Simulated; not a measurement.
# The (211) face of fcc Pb (16-atom slab): surface electronic structure, part 2 of 3

Aim: the bands that angle-resolved photoemission would see on the (211) face of fcc Pb (16-atom slab), and the vacuum level. Spin–orbit coupling is left out of the bands unless a step names it.

DFT, PBEsol, plane-wave PAW, default files, scalar-relativistic.

So far, work function, upper face (eV): step 3 (relaxation) 3.84.

## (4) Layer-resolved bands, DOS and potential

The main run: bands along the zone's path, each state's share in the top and middle regions, the DOS and the planar potential.

The input, input.yaml:

```yaml
crystal:
  lattice:
    - [3.5002068511, 0.0, 0.0]
    - [-7.0004137022, 8.5737207795, 0.0]
    - [0.0, 0.0, 29.156340258]
  atoms:
    - { symbol: Pb, position: [0.0184131678, 0.0092065839, 0.7501842083] }
    - { symbol: Pb, position: [0.8861028322, 0.6930514161, 0.7210692545] }
    - { symbol: Pb, position: [0.7025242766, 0.3512621383, 0.6891072161] }
    - { symbol: Pb, position: [0.5437802121, 0.021890106, 0.654107343] }
    - { symbol: Pb, position: [0.3754028574, 0.6877014287, 0.6213842909] }
    - { symbol: Pb, position: [0.2083333337, 0.3541666668, 0.586638333] }
    - { symbol: Pb, position: [0.0416666667, 0.0208333333, 0.551983] }
    - { symbol: Pb, position: [0.8749999997, 0.6874999998, 0.517327667] }
    - { symbol: Pb, position: [0.7083333337, 0.3541666668, 0.482672333] }
    - { symbol: Pb, position: [0.5416666667, 0.0208333333, 0.448017] }
    - { symbol: Pb, position: [0.3749999997, 0.6874999998, 0.413361667] }
    - { symbol: Pb, position: [0.2079304759, 0.353965238, 0.3786157091] }
    - { symbol: Pb, position: [0.0395531213, 0.0197765606, 0.345892657] }
    - { symbol: Pb, position: [0.8808090567, 0.6904045284, 0.3108927839] }
    - { symbol: Pb, position: [0.6972305012, 0.3486152506, 0.2789307455] }
    - { symbol: Pb, position: [0.5649201655, 0.0324600828, 0.2498157917] }
kpoints:
  mp_grid: { grid: [14, 14, 1] }
scf:
  occupations: { method: fermi_dirac, width: 0.05 }
  n_extra_bands: 28
hamiltonian:
  xc: pbesol
  pseudopotentials: { kind: paw }
output:
  forces: true
  write_potential: true
  volumetric_format: []
  efg: { contact_densities: true }
  dos:
    projected: true
    de: 0.05
    e_range: [-30, 12]
    method: { smearing: { sigma: 0.15, scheme: gaussian } }
  eigenstates:
    kpoints:
      - [0.5, 0.0, 0.0]
      - [0.45, 0.0, 0.0]
      - [0.4, 0.0, 0.0]
      - [0.35, 0.0, 0.0]
      - [0.3, 0.0, 0.0]
      - [0.25, 0.0, 0.0]
      # [... 27 more points ...]
      - [0.375, -0.375, 0.0]
      - [0.4375, -0.4375, 0.0]
    e_range: [-8.0, 4.0]
    unfold:
      supercell_matrix: [[1, 0, 0], [0, 1, 0], [0, 0, 1]]
      layers:
        axis: 3
        edges: [0.112625, 0.328392, 0.421422, 0.578578, 0.671606, 0.887374]
```

On the command line:

```bash
dft run input.yaml --threads 4 --pin off --max-ram 12288MiB --backend cpu --events-out ev --progress --plain --runs-dir out
```

Numbers of over 12 decimals in the logs are rounded to 6 here.

Log:

```text
[...]
Pb: output.efg is read without spin–orbit coupling, which moves field gradients at and beside such atoms by some per cent and up to a factor of two; PAW files take it under magnetization.noncollinear and magnetization.spin_orbit
[...]
Crystal: 16 atoms, lattice volume = 874.976 Å³
Basis set: ecut = 420 eV, 17119 PW (Γ), exchange–correlation on 48×150×400 points (8 copies of the dense FFT grid, shifted against one another)
Bands: 140, of which v1, the nominal top of the filled ones, is band 112 counted from 1 (111 counted from 0)
Symmetry: 4 space group operations
[...]
k-points: 64 of 196
[...]
SCF iter   1: F=—  HF=-188077.607870 eV  |F-HF|=—  |Δ(HF+E_count)|=         —  Δρ=1.84e-3  dr2=2.31e-1  ethr=1.77e-3  ⟨swp⟩=7.0  Hψ=37813  notcnv=0  defer=468
[...]
SCF iter   7: F=-188077.589078 eV  HF=-188077.589078 eV  |F-HF|=1.62e-8  |Δ(HF+E_count)|=   7.70e-8  Δρ=1.18e-6  dr2=2.80e-8  ethr=4.46e-11  ⟨swp⟩=19.5  Hψ=90127  notcnv=0
SCF 1 converged in 7 iterations: F = -188077.589078 eV  dr2 = 2.80e-8
[...]
SCF converged after 7 iterations
Free energy (F): -188077.589078 eV
[...]
Internal energy: -188077.527795 eV  (E = F + TS)
E sigma→0 (E₀):  -188077.558437 eV
Entropy (-TS):   -0.061283 eV (-3.830 meV/atom)
Fermi energy:    4.274390 eV
[...]
--- Forces (eV/Å), atoms counted from 1 ---
  atom   1  Pb     0.00000000    -0.01214758    -0.00744949
  atom   2  Pb     0.00000000     0.02775062    -0.00229047
  atom   3  Pb     0.00000000    -0.01134674    -0.00872644
  atom   4  Pb     0.00000000    -0.01345065     0.00078182
  atom   5  Pb     0.00000000    -0.01322619    -0.01264517
  atom   6  Pb     0.00000000    -0.00785992     0.15831390
  atom   7  Pb     0.00000000    -0.06932370    -0.10537787
  atom   8  Pb     0.00000000     0.07120627     0.07275090
  atom   9  Pb     0.00000000    -0.07120627    -0.07275090
  atom  10  Pb     0.00000000     0.06932370     0.10537787
  atom  11  Pb     0.00000000     0.00785992    -0.15831390
  atom  12  Pb     0.00000000     0.01322619     0.01264517
  atom  13  Pb     0.00000000     0.01345065    -0.00078182
  atom  14  Pb     0.00000000     0.01134674     0.00872644
  atom  15  Pb     0.00000000    -0.02775062     0.00229047
  atom  16  Pb     0.00000000     0.01214758     0.00744949
  max |Σ_I F_I| component: 1.91e-17 eV/Å
--- PAW observables at the nuclei: V_zz in 10²¹ V/m², potentials from the cell's mean, atoms counted from 1 ---
  atom   1  Pb V_zz =    -6.637424   η = 0.7120   by run symmetry: allowed
            electrostatic potential = -17473.344793 V   contact ρ = 16511708.483500 e/Å³
  atom   2  Pb V_zz =    +9.766031   η = 0.7764   by run symmetry: allowed
            electrostatic potential = -17473.388504 V   contact ρ = 16511712.739074 e/Å³
  atom   3  Pb V_zz =    +5.062923   η = 0.0070   by run symmetry: allowed
            electrostatic potential = -17473.324835 V   contact ρ = 16511736.216059 e/Å³
  atom   4  Pb V_zz =    -6.869477   η = 0.5841   by run symmetry: allowed
            electrostatic potential = -17473.474820 V   contact ρ = 16511731.111390 e/Å³
  atom   5  Pb V_zz =    -5.720258   η = 0.4590   by run symmetry: allowed
            electrostatic potential = -17473.403917 V   contact ρ = 16511743.110270 e/Å³
  atom   6  Pb V_zz =    -2.730704   η = 0.1203   by run symmetry: allowed
            electrostatic potential = -17473.373365 V   contact ρ = 16511745.102318 e/Å³
  atom   7  Pb V_zz =    -1.485167   η = 0.7085   by run symmetry: allowed
            electrostatic potential = -17473.324501 V   contact ρ = 16511745.252726 e/Å³
  atom   8  Pb V_zz =    -7.638316   η = 0.1688   by run symmetry: allowed
            electrostatic potential = -17473.325451 V   contact ρ = 16511738.401803 e/Å³
  atom   9  Pb V_zz =    -7.638316   η = 0.1688   by run symmetry: allowed
            electrostatic potential = -17473.325451 V   contact ρ = 16511738.401803 e/Å³
  atom  10  Pb V_zz =    -1.485167   η = 0.7085   by run symmetry: allowed
            electrostatic potential = -17473.324501 V   contact ρ = 16511745.252726 e/Å³
  atom  11  Pb V_zz =    -2.730704   η = 0.1203   by run symmetry: allowed
            electrostatic potential = -17473.373365 V   contact ρ = 16511745.102318 e/Å³
  atom  12  Pb V_zz =    -5.720258   η = 0.4590   by run symmetry: allowed
            electrostatic potential = -17473.403917 V   contact ρ = 16511743.110270 e/Å³
  atom  13  Pb V_zz =    -6.869477   η = 0.5841   by run symmetry: allowed
            electrostatic potential = -17473.474820 V   contact ρ = 16511731.111390 e/Å³
  atom  14  Pb V_zz =    +5.062923   η = 0.0070   by run symmetry: allowed
            electrostatic potential = -17473.324835 V   contact ρ = 16511736.216059 e/Å³
  atom  15  Pb V_zz =    +9.766031   η = 0.7764   by run symmetry: allowed
            electrostatic potential = -17473.388504 V   contact ρ = 16511712.739074 e/Å³
  atom  16  Pb V_zz =    -6.637424   η = 0.7120   by run symmetry: allowed
            electrostatic potential = -17473.344793 V   contact ρ = 16511708.483500 e/Å³
--- Band table (eV; the first three rows and the last of 64) ---
  k-point 0: bands = [... 108 lower, 3.8359, 4.6516, 4.7798, 5.3168, 5.8035, 5.9225, 6.0607, 6.1297, ... 24 higher]
  k-point 1: bands = [... 108 lower, 3.8245, 4.5563, 4.8254, 5.3412, 5.7074, 5.8431, 6.0462, 6.2753, ... 24 higher]
  k-point 2: bands = [... 108 lower, 4.1841, 4.5496, 4.7737, 5.3453, 5.4609, 5.8286, 6.1695, 6.3997, ... 24 higher]
  k-point 63: bands = [... 108 lower, 2.7109, 2.7109, 2.7993, 2.7993, 3.3984, 3.3984, 4.0102, 4.0102, ... 24 higher]
```

Wall time 5.3 min (4 threads of Arm Neoverse V1, shared host); peak memory 6.1 GiB; 21 min of CPU time.

Numbers from this step:

| Quantity | Value |
| --- | --- |
| free energy | -188077.5891 eV |
| energy at zero smearing | -188077.5584 eV |
| smearing term TS | 0.06128 eV |
| Fermi energy | 4.274 eV |
| zero of energy | Fermi level |
| share of occupied states in no projected shell | 0.0028 of the occupied states in the window |
| DOS at the Fermi level | 7.484 states/eV/cell |
| work function, upper face | 3.847 eV |
| work function, lower face | 3.847 eV |

A(k,E), total over k along the path and E. Zero: Fermi level.

Values in eV⁻¹, 12 rows by 16 columns, each cell a mean:
```
4.8 6.2 6.1 5.8 4.3 5.6 5.1 4.9 5.0 5.2 6.2 5.6 4.5 5.7 5.8 4.2
8.5 6.4 5.8 5.3 4.7 4.8 5.7 6.7 4.9 5.8 5.2 5.1 4.7 5.9 5.7 6.3
6.0 4.4 5.2 4.9 3.7 3.2 5.0 5.3 5.8 5.7 5.2 4.5 4.0 5.4 5.0 5.7
4.7 4.8 4.4 4.0 2.5 3.1 4.1 4.7 5.0 4.9 3.9 3.6 2.5 4.7 5.2 4.7
2.4 5.6 4.9 3.2 3.2 2.8 3.6 4.3 4.8 5.1 4.1 2.9 3.2 4.1 5.4 4.4
3.3 5.2 4.8 2.8 4.3 2.1 4.9 5.2 6.9 5.8 3.4 2.5 4.8 4.1 5.6 6.3
7.0 6.1 3.7 4.1 3.5 3.7 4.8 6.2 5.5 4.1 2.8 4.1 3.1 4.1 5.4 5.4
4.7 1.9 2.0 1.9 1.7 2.5 2.7 3.0 1.3 1.1 2.5 2.1 1.7 1.1 1.4 2.8
0.6 0.4 0.3 0.3 0.3 0.7 1.5 0.8 0.3 0.3 0.5 0.3 0.3 0.2 0.3 1.2
0.4 0.3 0.3 0.2 0.2 0.2 0.4 0.4 0.3 0.3 0.3 0.2 0.2 0.2 0.3 0.4
2.0 1.8 1.7 0.7 0.5 0.7 1.9 1.9 1.1 1.3 1.3 0.7 0.5 0.8 1.7 2.2
6.4 5.6 3.9 2.5 1.9 2.6 4.1 5.9 5.4 4.0 3.3 2.5 2.0 2.8 5.0 5.0
```
Columns: k along the path (Å⁻¹) from 0 to 3.91 (not evenly spaced); rows upwards: E (eV) from -7.7 to 3.7.

A(k,E), top over k along the path and E. Zero: Fermi level.

Ten even steps from '_' (0.03 eV⁻¹) to '@' (1.79 eV⁻¹), each cell a mean:
```
==++**########++==++**##======++====****####++==####++**==++
######++++************##++**##**++++******************##**==
@@%%##******++++==++++**##**##++++******++++++++++********##
@@##++==****++====--==--####**++++++##++**++====++##++==####
++**++++++**++======----##**++**********++++====++****++++##
##++==****++==------==++**++==********++++==----==****++++**
==++++++======----==--::++++++++++++====--==----==++****++++
::==**++++++--::::::::..--==++++##**++==--::::::--++++**==--
..--******++====--====++--====++++++**++======--==++******==
::--++++++--::--++::::::++++==**%%**==--::::--++----++++**++
--++****++==--++++--::--##****######++==----==++++++******##
####**++--==++==--======####****++==----==++==--======****##
%%**==--::::::::::----::::==++--::..::::::--::::::..::----::
++--..__..::........::::----::..____..::::........____..::--
....________________..::......__________..______________....
____________________________________________________________
____________________________________________________________
____________________________________________________________
____________________________________________________________
::::::::::..__________..::::::............__________..::::::
####**++==--::......::--******++++====----::......::==****++
****++--------::::::----++******++==--------::::::--====++++
```
Columns: k along the path (Å⁻¹) from 0 to 3.91 (not evenly spaced); rows upwards: E (eV) from -7.7 to 3.7.

A(k,E), middle over k along the path and E. Zero: Fermi level.

Values in eV⁻¹, 12 rows by 16 columns, each cell a mean:
```
1.23 1.66 1.69 1.40 0.91 1.39 1.25 1.24 1.41 1.43 1.57 1.36 0.96 1.36 1.58 1.03
2.33 1.85 1.45 1.48 1.22 1.26 1.57 1.91 1.35 1.48 1.30 1.36 1.21 1.60 1.58 1.78
1.61 1.09 1.45 1.35 1.03 0.79 1.27 1.40 1.58 1.54 1.59 1.23 1.15 1.54 1.28 1.44
1.35 1.31 1.22 1.11 0.65 0.86 1.23 1.30 1.35 1.40 0.95 0.98 0.63 1.31 1.49 1.40
0.72 1.50 1.17 0.81 0.89 0.67 0.95 1.23 1.29 1.28 1.01 0.74 0.87 1.04 1.40 1.23
0.89 1.38 1.32 0.65 1.04 0.49 1.29 1.38 1.80 1.51 0.96 0.57 1.18 0.96 1.44 1.67
1.71 1.84 1.13 1.18 0.99 1.03 1.48 1.82 1.72 1.35 0.81 1.15 0.89 1.32 1.72 1.69
1.66 0.67 0.67 0.65 0.60 0.76 0.69 0.95 0.45 0.37 0.79 0.72 0.60 0.38 0.48 0.75
0.20 0.13 0.10 0.09 0.08 0.26 0.55 0.27 0.10 0.08 0.17 0.11 0.08 0.07 0.11 0.46
0.12 0.10 0.08 0.05 0.05 0.06 0.11 0.11 0.08 0.07 0.08 0.06 0.05 0.06 0.09 0.12
0.52 0.48 0.47 0.21 0.14 0.20 0.50 0.51 0.30 0.34 0.37 0.20 0.15 0.22 0.42 0.59
1.70 1.54 1.06 0.62 0.47 0.66 1.05 1.57 1.41 1.07 0.85 0.62 0.48 0.72 1.36 1.32
```
Columns: k along the path (Å⁻¹) from 0 to 3.91 (not evenly spaced); rows upwards: E (eV) from -7.7 to 3.7.

Peaks of A(k,E) at the labelled points: for each region the eleven nearest the zero at most, each over 6 % of that point's highest, and the highest may be left out; weight and spread sum the levels within three half widths or 0.3 eV, so near peaks share levels. Peaks of the spectral function, the first 40 of 157 rows:

| point | weight on | E (eV) | A (1/eV) | weight near the peak | rms spread of levels (eV) |
| --- | --- | --- | --- | --- | --- |
| (½,0) | total | -6.9 | 7.288 | 8 | 0.236 |
| (½,0) | total | -3.22 | 9.389 | 10 | 0.272 |
| (½,0) | total | -2.66 | 9.548 | 12 | 0.382 |
| (½,0) | total | -2.12 | 5.037 | 6 | 0.241 |
| (½,0) | total | -1.4 | 4.028 | 2 | 0 |
| (½,0) | total | 0.18 | 5.079 | 4 | 0.154 |
| (½,0) | total | 0.44 | 5.593 | 8 | 0.351 |
| (½,0) | total | 0.94 | 6.915 | 6 | 0.247 |
| (½,0) | total | 2.08 | 12.95 | 14 | 0.342 |
| (½,0) | total | 2.6 | 8.894 | 12 | 0.311 |
| (½,0) | total | 3.38 | 4.738 | 6 | 0.45 |
| (½,0) | top | -6.92 | 1.546 | 1.558 | 0.22 |
| (½,0) | top | -3.16 | 1.191 | 1.477 | 0.262 |
| (½,0) | top | -2.66 | 1.91 | 2.305 | 0.367 |
| (½,0) | top | -2.1 | 1.312 | 1.329 | 0.246 |
| (½,0) | top | -1.4 | 0.855 | 0.421 | 0 |
| (½,0) | top | 0.18 | 0.902 | 0.651 | 0.153 |
| (½,0) | top | 0.44 | 0.946 | 1.625 | 0.358 |
| (½,0) | top | 1 | 1.592 | 1.578 | 0.354 |
| (½,0) | top | 2.08 | 2.386 | 2.528 | 0.328 |
| (½,0) | top | 2.56 | 1.857 | 2.482 | 0.318 |
| (½,0) | top | 3.38 | 0.893 | 1.345 | 0.465 |
| (½,0) | middle | -6.84 | 1.618 | 2.096 | 0.239 |
| (½,0) | middle | -3.26 | 3.575 | 2.698 | 0.161 |
| (½,0) | middle | -2.64 | 1.995 | 2.208 | 0.376 |
| (½,0) | middle | -2.1 | 1.26 | 1.306 | 0.25 |
| (½,0) | middle | -1.4 | 1.159 | 0.588 | 0 |
| (½,0) | middle | 0.18 | 1.698 | 1.346 | 0.153 |
| (½,0) | middle | 0.42 | 1.715 | 1.993 | 0.299 |
| (½,0) | middle | 0.88 | 1.768 | 1.524 | 0.236 |
| (½,0) | middle | 2.06 | 3.87 | 3.181 | 0.248 |
| (½,0) | middle | 2.64 | 2.369 | 3.278 | 0.298 |
| (½,0) | middle | 3.4 | 1.346 | 1.412 | 0.387 |
| Γ | total | -7.4 | 2.243 | 4 | 0.43 |
| Γ | total | -6.9 | 1.977 | 2 | 0.251 |
| Γ | total | -3.04 | 3.865 | 3 | 0.132 |
| Γ | total | -1.78 | 5.418 | 7 | 0.293 |
| Γ | total | -1.4 | 6.652 | 8 | 0.293 |
| Γ | total | -0.46 | 2.632 | 2 | 0.26 |
| Γ | total | 0.44 | 3.579 | 2 | 0.064 |

The DOS has structure finer than the step of the table below, so its rows give means over 1 eV, whole bins alone (the curve runs from -19.1 to 3.58 eV). Peaks (eV: height): total -16.9: 352; Pb 6p -2.1: 11.7, -0.6: 8.17, 2.2: 12.7, 2.7: 11.9; Pb 6s -6.8: 12.0; Pb 5d -16.9: 351.

The DOS by E, zero at the Fermi level; means over each step; values in states/eV/cell:

| E (eV) | total | Pb 6p | Pb 6s | Pb 5d |
| --- | --- | --- | --- | --- |
| -18 | 0.0160 | 2.8e-5 | 1.4e-5 | 0.0159 |
| -17 | 158 | 0.330 | 0.113 | 158 |
| -16 | 1.63 | 0.00177 | 2.4e-4 | 1.63 |
| -15 | 0 | 0 | 0 | 0 |
| -14 | 0 | 0 | 0 | 0 |
| -13 | 0 | 0 | 0 | 0 |
| -12 | 0.308 | 0.0414 | 0.266 | 0 |
| -11 | 2.67 | 0.720 | 1.94 | 0.00433 |
| -10 | 4.15 | 1.30 | 2.82 | 0.0168 |
| -9 | 5.94 | 1.59 | 4.30 | 0.0366 |
| -8 | 9.48 | 1.54 | 7.85 | 0.0643 |
| -7 | 9.39 | 0.702 | 8.62 | 0.0361 |
| -6 | 0.0681 | 0.00152 | 0.0662 | 0 |
| -5 | 0 | 3.9e-5 | 0 | 0 |
| -4 | 1.32 | 1.25 | 0.0483 | 0.00324 |
| -3 | 6.67 | 6.14 | 0.395 | 0.0285 |
| -2 | 11.6 | 10.1 | 1.21 | 0.0510 |
| -1 | 8.31 | 6.97 | 1.15 | 0.0340 |
| 0 | 8.13 | 7.09 | 0.827 | 0.0376 |
| 1 | 10.2 | 9.05 | 0.766 | 0.0416 |
| 2 | 12.1 | 10.9 | 0.555 | 0.0358 |
| 3 | 12.4 | 10.8 | 0.412 | 0.0276 |

Simulated valence spectra by photon energy, shown to 13 eV, since a deeper line would dwarf them at some energies; the 100 % can be that line's tail at the edge; this run's widths, added to any smearing of the DOS itself: Gaussian 0.45 eV, Lorentzian 0.2 eV plus 0.05 an eV of depth. Intensity against binding energy, zero at the Fermi level; values in % of the maximum within 13 eV:

| binding energy (eV) | 21.2 eV | 60 eV | 1486.7 eV | 9251.7 eV |
| --- | --- | --- | --- | --- |
| -1 | 2.70 | 5.38 | 6.66 | 3.63 |
| 0 | 38.5 | 12.9 | 28.9 | 26.9 |
| 1 | 72.6 | 20.2 | 51.3 | 50.6 |
| 2 | 98.6 | 25.3 | 66.6 | 66.0 |
| 3 | 57.8 | 18.2 | 41.6 | 38.3 |
| 4 | 15.4 | 11.9 | 19.1 | 13.8 |
| 5 | 3.49 | 11.7 | 15.6 | 9.14 |
| 6 | 4.90 | 14.1 | 25.6 | 19.7 |
| 7 | 23.5 | 20.9 | 88.2 | 93.6 |
| 8 | 28.8 | 26.5 | 92.9 | 94.6 |
| 9 | 23.4 | 30.1 | 72.7 | 65.4 |
| 10 | 17.3 | 36.2 | 64.6 | 49.4 |
| 11 | 8.90 | 46.6 | 64.0 | 38.8 |
| 12 | - | 65.4 | 70.1 | 28.9 |

Maxima picked by a test of local sharpness, so broad peaks and shoulders can be missing; peaks within 0.45 eV of a curve's cut are left out. Valence peaks, by row:

| photon energy (eV) | binding energy (eV) | height (% of the maximum within 13 eV) | main shell | its share (%) |
| --- | --- | --- | --- | --- |
| 21.2 | 7.95 | 28.83 | Pb 6s | 52.27 |
| 21.2 | 2.1 | 100 | Pb 6p | 97.53 |
| 21.2 | 0.7 | 76.02 | Pb 6p | 96.81 |
| 60 | 16.9 | 4843 | Pb 5d | 99.99 |
| 60 | 2.1 | 25.53 | Pb 6p | 60.55 |
| 60 | 0.7 | 20.64 | Pb 6p | 60.32 |
| 1487 | 16.9 | 4757 | Pb 5d | 99.96 |
| 1487 | 7.55 | 95.26 | Pb 6s | 72.82 |
| 1487 | 2.1 | 67.15 | Pb 6p | 69.45 |
| 1487 | 0.7 | 53.08 | Pb 6p | 65.25 |
| 9252 | 16.9 | 1572 | Pb 5d | 99.86 |
| 9252 | 7.4 | 100 | Pb 6s | 87.98 |
| 9252 | 2.1 | 66.46 | Pb 6p | 74.83 |
| 9252 | 0.7 | 52.68 | Pb 6p | 69.8 |

[end of part 2 of 3]

[Logs are printed without paths, hosts, clocks, repeated set-up lines and the standing remarks that a program may print on its own settings, such as how far it seeks lower states.]

[Hosts, paths, dates, database ids (printed as entryN), source tags and the programs' standing remarks are cut or masked in the printed files.]

[Maps of the electrostatic potential energy from the program leave out the sawtooth potential of an applied field or a dipole correction, so their vacuum need not be flat; work functions include it.]
